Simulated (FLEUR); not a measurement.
Computed results, one entry a study.

### Magnetic state of GdS from several starts

The structure is cubic, space group Fm-3m (No. 225). The conventional cell has a = 5.591 Å, b = 5.591 Å, c = 5.591 Å, α = 90.00°, β = 90.00°, γ = 90.00°. Nearest to Gd lie 6 S at 2.80 Å. S has 6 Gd at 2.80 Å nearest. Farther neighbours and most contacts between anions are not listed.

- method: LDA (VWN) with U = 4.02 eV, J = 0.7 eV on Gd f; all-electron FLAPW, Dirac cores, scalar-relativistic bands
- program: FLEUR MaX-R8.1
- settings of one run: kmax 3.69 1/bohr, gmax 11.1 1/bohr, muffin tin radii Gd: 2.8, S: 2.03 bohr, lmax Gd: [10, 8], S: [8, 6], hist occupations, smearing width 0.08 eV, mixer Anderson, mixing 0.05, max iterations 130, stop 0.0001 me/bohr³, collinear spin, 6×6×3 k-mesh, double counting FLL, mesh matched on, seeded occupations whole cubic f orbitals, Hund's first rule, starting moments 7 -7 0 0 μB
- cost: 3 runs, 84 s in all on 4 MPI ranks of Intel Xeon 6975P-C (Granite Rapids), shared host (the runs of this entry)
- notes: This is the lowest of 3 finished starts, no proof of the ground state.
- lowest state found: antiferromagnetic (initial antiferro q=(0,0,1/2) +-)
- largest site spin moment: 7.08 μB
- next finished state: antiferromagnetic, 17.9 meV a seeded atom higher

The lowest state found is antiferromagnetic, reached from the start antiferro q=(0,0,1/2) +-, with moments up to 7.08 μB. The next finished state costs 18 meV a seeded atom.

[Hosts, paths, dates, database ids (printed as entryN), source tags and the programs' standing remarks are cut or masked in the printed files.]

[Where a cell is said to come from a database of computed structures, the database is the Materials Project.]
